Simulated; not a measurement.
# Sr2YIrO6: which magnetic order is lowest, part 2 of 2

Does Sr2YIrO6 prefer parallel or opposed moments?

Plane-wave spin-polarised DFT; first run at PBEsol with U = 2 eV on Ir d; each input names its own settings.

So far, largest site moment (μB): step 2 (run 1 (ferro ++)) 0.810; step 3 (run 2 (antiferro q=(0,0,1/2) +−+−)) 0.800; step 4 (run 3 (antiferro q=(0,1/2,0) +−+−)) 0.791; step 5 (start 4: antiferro q=(1/2,0,0) +−+−) 0.794.

## 6. Order 5, typed as antiferro q=(1/2,1/2,0) +−+−

The shells start from the occupation matrices of the lowest run so far, in the hope that the orders share one orbital state.

This order needs a doubled cell of 40 atoms.

This run holds the same structure in another cell (b 5.880 → 8.277 Å, α 90.0 → 113.7°, γ 90.0 → 45.3°).

Contents of input.yaml:

```yaml
crystal:
  lattice:
    - [11.649772, 0.0, 0.0]
    - [5.824886, 5.87991, 0.0]
    - [-5.76924, 0.0, 8.270439]
  atoms:
    - { symbol: Sr, position: [0.8886, 0.9641, 0.749209] }
    - { symbol: Sr, position: [0.3886, 0.9641, 0.749209] }
    - { symbol: Sr, position: [0.8973, 0.4641, 0.750791] }
    - { symbol: Sr, position: [0.3973, 0.4641, 0.750791] }
    - { symbol: Sr, position: [0.1114, 0.0359, 0.250791] }
    - { symbol: Sr, position: [0.6114, 0.0359, 0.250791] }
    - { symbol: Sr, position: [0.1027, 0.5359, 0.249209] }
    - { symbol: Sr, position: [0.6027, 0.5359, 0.249209] }
    - { symbol: "Y", position: [0.75, 0.5, 0.0] }
    - { symbol: "Y", position: [0.25, 0.5, 0.0] }
    - { symbol: "Y", position: [0.0, 0.0, 0.5] }
    - { symbol: "Y", position: [0.5, 0.0, 0.5] }
    - { symbol: Ir, position: [0.25, 0.0, 0.0], spin: 1.0 }
    - { symbol: Ir, position: [0.75, 0.0, 0.0], spin: -1.0 }
    - { symbol: Ir, position: [0.0, 0.5, 0.5], spin: 1.0 }
    - { symbol: Ir, position: [0.5, 0.5, 0.5], spin: -1.0 }
    - { symbol: O, position: [0.144517, 0.518149, 0.734753] }
    - { symbol: O, position: [0.644517, 0.518149, 0.734753] }
    - { symbol: O, position: [0.087334, 0.018149, 0.765247] }
    - { symbol: O, position: [0.587334, 0.018149, 0.765247] }
    - { symbol: O, position: [0.855483, 0.481851, 0.265247] }
    - { symbol: O, position: [0.355483, 0.481851, 0.265247] }
    - { symbol: O, position: [0.912666, 0.981851, 0.234753] }
    - { symbol: O, position: [0.412666, 0.981851, 0.234753] }
    - { symbol: O, position: [0.9424145, 0.772219, 0.460586] }
    - { symbol: O, position: [0.4424145, 0.772219, 0.460586] }
    - { symbol: O, position: [0.0353665, 0.272219, 0.039414] }
    - { symbol: O, position: [0.5353665, 0.272219, 0.039414] }
    - { symbol: O, position: [0.0575855, 0.227781, 0.539414] }
    - { symbol: O, position: [0.5575855, 0.227781, 0.539414] }
    - { symbol: O, position: [0.9646335, 0.727781, 0.960586] }
    - { symbol: O, position: [0.4646335, 0.727781, 0.960586] }
    - { symbol: O, position: [0.267153, 0.199585, 0.962542] }
    - { symbol: O, position: [0.767153, 0.199585, 0.962542] }
    - { symbol: O, position: [0.783262, 0.699585, 0.537458] }
    - { symbol: O, position: [0.283262, 0.699585, 0.537458] }
    - { symbol: O, position: [0.732847, 0.800415, 0.037458] }
    - { symbol: O, position: [0.232847, 0.800415, 0.037458] }
    - { symbol: O, position: [0.216738, 0.300415, 0.462542] }
    - { symbol: O, position: [0.716738, 0.300415, 0.462542] }
magnetization:
  spin_polarized: true
kpoints:
  mp_grid: { grid: [3, 6, 4] }
hamiltonian:
  xc: pbesol
  hubbard:
    occupation_matrices:
      a6_more:
        matrix:
          - [0.5657, 0.1683, -0.0396, -0.0189, 0.009]
          - [0.1683, 0.9233, 0.0121, 0.0023, -0.0197]
          - [-0.0396, 0.0121, 0.9605, -0.0341, -0.1027]
          - [-0.0189, 0.0023, -0.0341, 0.9454, -0.1361]
          - [0.009, -0.0197, -0.1027, -0.1361, 0.5634]
      a6_less:
        matrix:
          - [0.4956, 0.0506, -0.0355, 0.0164, -0.0002]
          - [0.0506, 0.5801, -0.0333, 0.044, -0.0144]
          - [-0.0355, -0.0333, 0.7091, -0.1022, -0.03]
          - [0.0164, 0.044, -0.1022, 0.6279, -0.0326]
          - [-0.0002, -0.0144, -0.03, -0.0326, 0.4915]
      a7_more:
        matrix:
          - [0.5657, 0.1683, 0.0396, -0.0189, -0.009]
          - [0.1683, 0.9233, -0.0121, 0.0023, 0.0197]
          - [0.0396, -0.0121, 0.9605, 0.0341, -0.1027]
          - [-0.0189, 0.0023, 0.0341, 0.9454, 0.1361]
          - [-0.009, 0.0197, -0.1027, 0.1361, 0.5634]
      a7_less:
        matrix:
          - [0.4956, 0.0506, 0.0355, 0.0164, 0.0002]
          - [0.0506, 0.5801, 0.0333, 0.044, 0.0144]
          - [0.0355, 0.0333, 0.7091, 0.1022, -0.03]
          - [0.0164, 0.044, 0.1022, 0.6279, 0.0326]
          - [0.0002, 0.0144, -0.03, 0.0326, 0.4915]
    sites:
      - { site: 12, l: d, u_eff: 2.0, starting_ns: [{ spin: up, occupation_matrix: a6_more }, { spin: down, occupation_matrix: a6_less }] }
      - { site: 13, l: d, u_eff: 2.0, starting_ns: [{ spin: up, occupation_matrix: a6_less }, { spin: down, occupation_matrix: a6_more }] }
      - { site: 14, l: d, u_eff: 2.0, starting_ns: [{ spin: up, occupation_matrix: a7_more }, { spin: down, occupation_matrix: a7_less }] }
      - { site: 15, l: d, u_eff: 2.0, starting_ns: [{ spin: up, occupation_matrix: a7_less }, { spin: down, occupation_matrix: a7_more }] }
scf:
  occupations: { method: fermi_dirac, width: 0.02 }
  lower_state_search: "off"
checkpoint:
  write: ground.run
  compress: false
  write_wavefunctions: false
  write_every: 100000
```

Started as:

```bash
$ dft run input.yaml --threads 32 --pin off --max-ram 143360MiB --backend cuda --events-out ev --progress --plain --runs-dir out
```

Run time: 7.6 s. Hardware: 1 × NVIDIA GB200 with 32 threads of Arm Neoverse V2, shared host; peak memory 2.4 GiB.

The run ends antiferromagnetic, with moments up to 0.780 μB, 1.65 meV an atom above the first run in free energy.

## 7. Ranking

Lowest of the starts tried; no proof of the ground state. Ranking, by row:

| typed order | final state | order kept | energy over the lowest (meV an atom) | energy (meV a magnetic atom) | largest moment (μB) | net moment (μB a cell) | atoms |
| --- | --- | --- | --- | --- | --- | --- | --- |
| ferro ++ | ferromagnetic | yes | 0 | 0 | 0.81 | 4 | 20 |
| antiferro q=(1/2,0,0) +-+- | antiferromagnetic | yes | 1.391 | 13.91 | 0.794 | 0 | 40 |
| antiferro q=(0,0,1/2) +-+- | antiferromagnetic | yes | 1.558 | 15.58 | 0.8 | 0 | 40 |
| antiferro q=(1/2,1/2,0) +-+- | antiferromagnetic | yes | 1.652 | 16.52 | 0.78 | 0 | 40 |
| antiferro q=(0,1/2,0) +-+- | antiferromagnetic | yes | 2.272 | 22.72 | 0.791 | 0 | 40 |

## 8. Check by the couplings

Couplings from a run on the lowest state (constrained moments), the nearest shells, then any above a tenth of the largest J:

| pair | distance (Å) | mean J (meV) | range within the shell (meV) |
| --- | --- | --- | --- |
| Ir–Ir | 5.82 | 1.85 | 0 |
| Ir–Ir | 5.84 | 3.14 | 0 |
| Ir–Ir | 5.86 | 2.50 | 0 |
| Ir–Ir | 5.88 | 3.70 | 0 |
| Ir–Ir | 8.27 | 0.0342 | 0.37 |
| Ir–Ir | 10.08 | -0.0566 | 0.11 |
| Ir–Ir | 10.13 | -0.0291 | 0 |
| Ir–Ir | 10.15 | -0.0473 | 0.076 |

With E = −Σ J e·e over ordered pairs, summed pair by pair out to 11.73 Å, the orders cost (meV a magnetic atom):

| typed order | self-consistent | from the couplings |
| --- | --- | --- |
| ferro ++ | 0.0 | 0.0 |
| antiferro q=(1/2,0,0) +-+- | 13.9 | 26.7 |
| antiferro q=(0,0,1/2) +-+- | 15.6 | 19.7 |
| antiferro q=(1/2,1/2,0) +-+- | 16.5 | 42.9 |
| antiferro q=(0,1/2,0) +-+- | 22.7 | 36.2 |

## 9. What came out

| Property | Result |
| --- | --- |
| lowest state found | ferromagnetic (typed ferro ++) |
| largest site moment in that state | 0.810 μB |
| net moment a cell in that state | 4 μB |
| next state | antiferromagnetic, 13.9 meV a magnetic atom higher |

**Reading.** Of the runs that finished, the ferromagnetic state from the start «ferro ++» lies lowest, with moments up to 0.810 μB, 14 meV a magnetic atom below the next, an antiferromagnetic state. The moments on Ir change by no more than 4 % between the orders, so they keep their size. The couplings rank the orders otherwise than the self-consistent runs; why was not tested.

**Limits.** Only free energies at a smearing of 0.02 eV are compared; with states at the Fermi level the differences shift at zero width. Only 5 distinct collinear end states were compared; further patterns, canted and longer-period orders are not in the ranking. The cell is a computed entry of a database, at its computed volume; whether it is the phase that this substance takes at low temperature was not checked, so the results belong to this structure alone. The self-consistent state leaves out spin–orbit coupling, though moments sit on 4d or 5d atoms.

[Logs and program files are shortened in this print: banners, set-up blocks, solver, clock and traceback lines can be left out without a mark of their own.]

[Logs are printed without paths, hosts, clocks, repeated set-up lines and the standing remarks that a program may print on its own settings, such as how far it seeks lower states.]

[Hosts, paths, dates, database ids (printed as entryN), source tags and the programs' standing remarks are cut or masked in the printed files.]

[Where a cell is said to come from a database of computed structures, the database is the Materials Project.]
